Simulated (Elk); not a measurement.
# Collinear magnetic orders of NiI2 with Elk, part 2 of 2

Wanted: the moments of NiI2 and the energy of each order that was tried.

Elk 11.2.3 (patched build); PBE with U = 6.00 eV on Ni d; all-electron APW+lo, Dirac cores, scalar-relativistic bands.

So far. Step 2 (Start 1: ferro +): After 32 cycles the largest moment stands at 1.59 μB.

The database entry behind the starting cell differs from later determinations by our own check (an axis about 0.9 % short against later determinations), so it need not match the best structure at ambient conditions.

## Step 3: Run 2 (antiferro q=(0,0,1/2) +-)

Another pattern of signs weighs the neighbour shells otherwise.

The cell is doubled to 6 atoms to hold this order. Its mesh is chosen so that both cells sample the same points.

Input file elk.in:

```
tasks
  0

xctype
  20

rgkmax
  7.0

nempty
  8

swidth
  0.003675

reducebf
  0.6

epsengy
  1e-05

maxscl
  100

lmaxi
  3

spinpol
  .true.

sppath
  './'

avec
  3.67740703852 2.12315194353 12.36762757703
  -3.67740703852 2.12315194353 12.36762757703
  0.00000000000 -8.49260777449 24.73525515406

atoms
  2
  'Ni.in'
  2
  0.0000000000 0.0000000000 0.0000000000   0.000000 0.000000 -0.200000
  0.0000000000 0.0000000000 0.5000000000   0.000000 0.000000 0.200000
  'I.in'
  4
  0.2500000000 0.2500000000 0.1250000000   0.000000 0.000000 0.000000
  0.2500000000 0.2500000000 0.6250000000   0.000000 0.000000 0.000000
  0.7500000000 0.7500000000 0.3750000000   0.000000 0.000000 0.000000
  0.7500000000 0.7500000000 0.8750000000   0.000000 0.000000 0.000000

ngridk
  10 10 5

dft+u
  1 1
  1 2 0.220496 0.000000
```

Launch:

```sh
$ OMP_NUM_THREADS=16 elk
```

Numbers of over 12 decimals in the logs are rounded to 6 here.

What it wrote:

```text
Warning(init1): few empty states an atom for a second variation :    8.000000000
 they are its basis, with spin, DFT+U, afieldc (12 by default), in Hartree-Fock and RDMFT; 30 and more for pressures
Warning(linengy): could not find 2 linearisation energies in s.c. loop 7
Warning(gndstate): core states of species 1 leak from the muffin-tin :   0.2663137744E-03
Warning(gndstate): core states of species 2 leak from the muffin-tin :   0.2004359074E-03
Warning(gndstate): forces or DFT+U at lmaxo under 8 : 6
  [figures from our tests cut]: type lmaxo 8 and lmaxapw 10

--- INFO.OUT ---
┌─────────────────────────┐
│ Elk code version 11.2.3 │
└─────────────────────────┘

All units are atomic (Hartree, Bohr, etc.)

┌─────────────────────────────────────────────────┐
│ Ground-state run starting from atomic densities │
└─────────────────────────────────────────────────┘

Lattice vectors :
   3.677407039       2.123151944       12.36762758
  -3.677407039       2.123151944       12.36762758
   0.000000000      -8.492607774       24.73525515

Species : 1 (Ni)
 parameters loaded from : Ni.in
 name : nickel
 nuclear charge    :   -28.00000000
 electronic charge :    28.00000000
 atomic mass :    106991.5231
 muffin-tin radius :    2.400000000
 number of radial points in muffin-tin :    993
 inner part over the whole radius :   0.9944305101E-02
 number on inner part of muffin-tin    :    701
 approximate nuclear radius :   0.7325707712E-04
 number of mesh points to nuclear radius :    335
 atomic positions (lattice), magnetic fields (Cartesian) :
  1 :   0.00000000  0.00000000  0.00000000    0.00000000  0.00000000 -0.20000000
  2 :   0.00000000  0.00000000  0.50000000    0.00000000  0.00000000  0.20000000

Species : 2 (I)
 parameters loaded from : I.in
 name : iodine
 nuclear charge    :   -53.00000000
 electronic charge :    53.00000000
 atomic mass :    231332.6972
 muffin-tin radius :    2.600000000
 number of radial points in muffin-tin :   1193
 inner part over the whole radius :   0.9964907323E-02
 number on inner part of muffin-tin    :    851
 approximate nuclear radius :   0.9002358621E-04
 number of mesh points to nuclear radius :    431
 atomic positions (lattice), magnetic fields (Cartesian) :
  1 :   0.25000000  0.25000000  0.12500000    0.00000000  0.00000000  0.00000000
  2 :   0.25000000  0.25000000 -0.37500000    0.00000000  0.00000000  0.00000000
  3 :  -0.25000000 -0.25000000  0.37500000    0.00000000  0.00000000  0.00000000
  4 :  -0.25000000 -0.25000000 -0.12500000    0.00000000  0.00000000  0.00000000

Total number of atoms per unit cell :    6
Total muffin-tin volume :    410.3003781
 ratio of muffin-tin to unit cell volume :   0.3540882322

Spin treatment :
 spin-polarised
 global magnetic field (Cartesian) :    0.000000000       0.000000000       0.000000000
 collinear magnetisation in z-direction

Number of Bravais lattice symmetries :    4
Number of crystal symmetries         :    8
Crystal has inversion symmetry
Real symmetric eigensolver will be used

k-point grid :     10    10     5
k-point offset :    0.000000000       0.000000000       0.000000000
k-point set is reduced with full crystal symmetry group
Total number of k-points :      141

Muffin-tin radius times maximum |G+k| :    7.000000000
 using average radius
Maximum |G+k| for APW functions       :    2.763157895
Maximum (1/2)|G+k|²                   :    3.817520776
Maximum |G| for potential and density :    12.00000000
Constant for pseudocharge density :    8
 order of it for each species :   15  15
 order of it for pair densities of each species (exact exchange by exxq0 0: 15) :    8  10
Radial integration step length :    1

G-vector grid sizes :     50    50   100
Number of G-vectors :    33659

Maximum angular momentum used for
 APW functions            :    8
 outer part of muffin-tin :    6
 inner part of muffin-tin :    3

Number of empty states         :     48
Total number of valence states :    198
Total number of core states    :    168

Third-order local-orbitals added for an l without core states : T
Total number of local-orbitals :    104

Exchange-correlation functional :     20     0     0
 Perdew-Burke-Ernzerhof, Phys. Rev. Lett. 77, 3865 (1996)
 gradient requirement :    1
 generalised gradient approximation (GGA)

DFT+U calculation
 fully localised limit (FLL)
 see Phys. Rev. B 52, R5467 (1995)
 species : 1 (Ni), l = 2, U =   0.22049600, J =   0.00000000

Smearing type :    3
 Fermi-Dirac
Smearing width :   0.3675000000E-02
Effective electronic temperature (K) :    1160.473216

Mixing type :    3
 Broyden mixing, J. Phys. A: Math. Gen. 17, L317 (1984)

Kohn-Sham potential initialised from atomic data

┌──────────────────────────────┐
│ Self-consistent loop started │
└──────────────────────────────┘

┌─────────────────┐
│ Loop number : 1 │
└─────────────────┘

Energies :
 Fermi                       :     0.20595260900511E-01
 sum of occupied eigenvalues :     -19138.921483466
 electron kinetic            :      33282.532742083
 core electron kinetic       :      32197.197827981
 Coulomb                     :     -63946.454656853
 Coulomb potential           :     -51250.675171237
 nuclear-nuclear             :     -2992.6116421764
 electron-nuclear            :     -70712.164225817
 Hartree                     :      9758.3212111406
 Madelung                    :     -38321.117071234
 xc potential                :     -1170.6977583285
 xc effective B-field        :    -0.25062033440906E-01
 external B-field            :      0.000000
 exchange                    :     -841.05910852486
 correlation                 :     -14.164187745412
 DFT+U                       :      1.822384
 electron entropic           :    -0.64986425589880E-02
 total energy                :     -31517.329325474
 (external B-field energy excluded from total)

Density of states at Fermi energy :    145.6599718
 (states/Hartree/unit cell)

Estimated indirect band gap :   0.1371602385E-03
 from k-point 18 to k-point 98
Estimated direct band gap   :   0.2522211665E-02
 at k-point 42

Charges :
 core                        :    168.0000000
 valence                     :    100.0000000
 interstitial                :    10.30893969
 muffin-tins (core leakage)
  species : 1 (Ni)
   atom 1                    :    27.81089903     (  0.2569412071E-03)
   atom 2                    :    27.81089903     (  0.2569412071E-03)
  species : 2 (I)
   atom 1                    :    50.51731556     (  0.2023069905E-03)
   atom 2                    :    50.51731556     (  0.2023069905E-03)
   atom 3                    :    50.51731556     (  0.2023069905E-03)
   atom 4                    :    50.51731556     (  0.2023069905E-03)
 total in muffin-tins        :    257.6910603
 total calculated charge     :    267.9969778
 total charge                :    268.0000000
 error                       :   0.3022150565E-02

Moments :
 interstitial                :   0.1805042843E-16
 muffin-tins
  species : 1 (Ni)
   atom 1                    :   0.6358093261
   atom 2                    :  -0.6358093261
  species : 2 (I)
   atom 1                    :   0.5361385158E-01
   atom 2                    :  -0.5361385158E-01
   atom 3                    :  -0.5361385158E-01
   atom 4                    :   0.5361385158E-01
 total in muffin-tins        :    0.000000000
 total moment                :   0.1805042843E-16

[... earlier loops left out ...]

┌──────────────────┐
│ Loop number : 51 │
└──────────────────┘

Energies :
 Fermi                       :     0.177951
 sum of occupied eigenvalues :     -19104.037227634
 electron kinetic            :      33270.897000100
 core electron kinetic       :      32195.696621124
 Coulomb                     :     -63936.399264200
 Coulomb potential           :     -51260.978936276
 nuclear-nuclear             :     -2992.6116421764
 electron-nuclear            :     -70680.983388334
 Hartree                     :      9737.1957663106
 Madelung                    :     -38305.909796062
 xc potential                :     -1113.7760439226
 xc effective B-field        :    -0.179247
 external B-field            :      0.000000
 exchange                    :     -839.78288473655
 correlation                 :     -14.130024086225
 DFT+U                       :      1.659980
 electron entropic           :    -0.10008857457634E-04
 total energy                :     -31517.755203411
 (external B-field energy excluded from total)

Density of states at Fermi energy :   0.7244506440E-01
 (states/Hartree/unit cell)

Estimated indirect band gap :   0.5753480112E-01
 from k-point 127 to k-point 92
Estimated direct band gap   :   0.6215932704E-01
 at k-point 121

Charges :
 core                        :    168.0000000
 valence                     :    100.0000000
 interstitial                :    10.49129614
 muffin-tins (core leakage)
  species : 1 (Ni)
   atom 1                    :    26.82860879     (  0.2663137744E-03)
   atom 2                    :    26.82860879     (  0.2663137744E-03)
  species : 2 (I)
   atom 1                    :    50.96287157     (  0.2004359074E-03)
   atom 2                    :    50.96287157     (  0.2004359074E-03)
   atom 3                    :    50.96287157     (  0.2004359074E-03)
   atom 4                    :    50.96287157     (  0.2004359074E-03)
 total in muffin-tins        :    257.5087039
 total calculated charge     :    267.9971322
 total charge                :    268.0000000
 error                       :   0.2867754081E-02

Moments :
 interstitial                :  -0.2898414117E-16
 muffin-tins
  species : 1 (Ni)
   atom 1                    :   -1.589527435
   atom 2                    :    1.589527435
  species : 2 (I)
   atom 1                    :  -0.4374141897E-01
   atom 2                    :   0.4374141897E-01
   atom 3                    :   0.4374141897E-01
   atom 4                    :  -0.4374141897E-01
 total in muffin-tins        :    0.000000000
 total moment                :  -0.2898414117E-16

┌──────────────────────────────┐
│ Self-consistent loop stopped │
└──────────────────────────────┘

Warning : core states of species 1 leak from the muffin-tin :   0.2663137744E-03

Warning : core states of species 2 leak from the muffin-tin :   0.2004359074E-03

Warning : forces or DFT+U at lmaxo under 8 : 6

Wrote STATE.OUT
```

It took 39 min on 16 threads of Arm Neoverse V2, shared host; peak memory 2.6 GiB; 6.9 h of CPU time.

Spin moment in the muffin-tin sphere by atom:

| atom | spin moment in the muffin-tin sphere (μB) |
| --- | --- |
| Ni1 | -1.59 |
| Ni2 | 1.59 |
| I3 | -0.04 |
| I4 | 0.04 |
| I5 | 0.04 |
| I6 | -0.04 |

Numbers from this step:

| Property | Result |
| --- | --- |
| density of states at the Fermi level | 0.002662 states/eV/cell |
| moment between the spheres | 0 μB |
| magnetization | 0 μB |
| final state | antiferromagnetic |

The seeded moments ended reversed as a whole, which leaves the pattern as it was.

It lies 5.43 meV a seeded atom over the first start, and its largest moment is 1.59 μB against 1.59 μB.

## Step 4: Run 3 (no spin polarisation)

A run without seeds gives the energy of the state without moments.

Input file elk.in:

```
tasks
  0

xctype
  20

rgkmax
  7.0

nempty
  8

swidth
  0.003675

epsengy
  1e-05

maxscl
  100

lmaxi
  3

sppath
  './'

avec
  3.67740703852 2.12315194353 12.36762757703
  -3.67740703852 2.12315194353 12.36762757703
  0.00000000000 -4.24630388725 12.36762757703

atoms
  2
  'Ni.in'
  1
  0.0000000000 0.0000000000 0.0000000000   0.000000 0.000000 0.000000
  'I.in'
  2
  0.2500000000 0.2500000000 0.2500000000   0.000000 0.000000 0.000000
  0.7500000000 0.7500000000 0.7500000000   0.000000 0.000000 0.000000

ngridk
  10 10 10

dft+u
  1 1
  1 2 0.220496 0.000000
```

Launch:

```sh
$ OMP_NUM_THREADS=16 elk
```

What it wrote:

```text
Warning(init1): few empty states an atom for a second variation :    8.000000000
 they are its basis, with spin, DFT+U, afieldc (12 by default), in Hartree-Fock and RDMFT; 30 and more for pressures
Warning(gndstate): core states of species 1 leak from the muffin-tin :   0.2870290669E-03
Warning(gndstate): core states of species 2 leak from the muffin-tin :   0.1984119103E-03
Warning(gndstate): forces or DFT+U at lmaxo under 8 : 6
  [figures from our tests cut]: type lmaxo 8 and lmaxapw 10

--- INFO.OUT ---
┌─────────────────────────┐
[...]
atom 1                    :    50.87146859     (  0.1984119103E-03)
   atom 2                    :    50.87146859     (  0.1984119103E-03)
 total in muffin-tins        :    128.8083049
 total calculated charge     :    133.9984342
 total charge                :    134.0000000
 error                       :   0.1565764540E-02

┌──────────────────────────────┐
│ Self-consistent loop stopped │
└──────────────────────────────┘

Warning : core states of species 1 leak from the muffin-tin :   0.2870290669E-03

Warning : core states of species 2 leak from the muffin-tin :   0.1984119103E-03

Warning : forces or DFT+U at lmaxo under 8 : 6

Wrote STATE.OUT

[key lines of the parts left out:]
total energy                :     -15758.818423975
```

Run time: 44 s. Hardware: 16 threads; peak memory 0.76 GiB; 9.5 min of CPU time.

Read from the output:

* density of states at the Fermi level: 4.692 states/eV/cell
* final state: non-magnetic (no spin polarisation)

It lies 1616 meV a seeded atom over the first start.

## Step 5: Energies of the orders

These are free energies at a smearing of 0.1 eV, so its entropy term is in the differences. They are divided by the number of seeded atoms, so that cells of unlike size compare. Wavevectors q in the names are fractions of the reciprocal vectors of the first run's cell.

Orders:

| start | final state | typed order kept | energy over the lowest (meV a seeded atom) | largest sphere moment (μB) | net moment (μB a primitive cell) | DOS at the Fermi level (states/eV a primitive cell) | mesh matched | CPU time (s) |
| --- | --- | --- | --- | --- | --- | --- | --- | --- |
| ferro + | ferromagnetic | yes | 0 | 1.591 | 2 | 0.00217 | yes | 2783 |
| antiferro q=(0,0,1/2) +- | antiferromagnetic | yes | 5.428 | 1.59 | 0 | 0.001331 | yes | 24774 |
| no spin polarisation | non-magnetic | - | 1616 | 0 | 0 | 4.692 | yes | 568.5 |

## Step 6: What came out

```
lowest state found                      : ferromagnetic (typed ferro +)
largest site moment                     : 1.59 μB
next state                              : antiferromagnetic, 5.43 meV a seeded atom higher
run without spin seeds, over the lowest : 1616 meV a seeded atom
```

What this shows: The lowest state found is ferromagnetic, reached from the start ferro +, with moments up to 1.59 μB. The next state costs 5.4 meV a seeded atom. Under a U a spinless open shell is left with part-filled orbitals, which the U penalises, so its energy is no clean measure of what the moments gain. This is the lowest of 3 finished starts, no proof of the ground state. With a GGA and lmaxo under 10 this build's totals carry angular errors that reach some ten meV an atom in oxides, so smaller differences are in doubt. A linearisation energy was not found in some loops, which can move the energies.

[Logs and program files are shortened in this print: banners, set-up blocks, solver, clock and traceback lines can be left out without a mark of their own.]

[Logs are printed without paths, hosts, clocks, repeated set-up lines and the standing remarks that a program may print on its own settings, such as how far it seeks lower states.]

[Hosts, paths, dates, database ids (printed as entryN), source tags and the programs' standing remarks are cut or masked in the printed files.]

[Where a cell is said to come from a database of computed structures, the database is the Materials Project.]
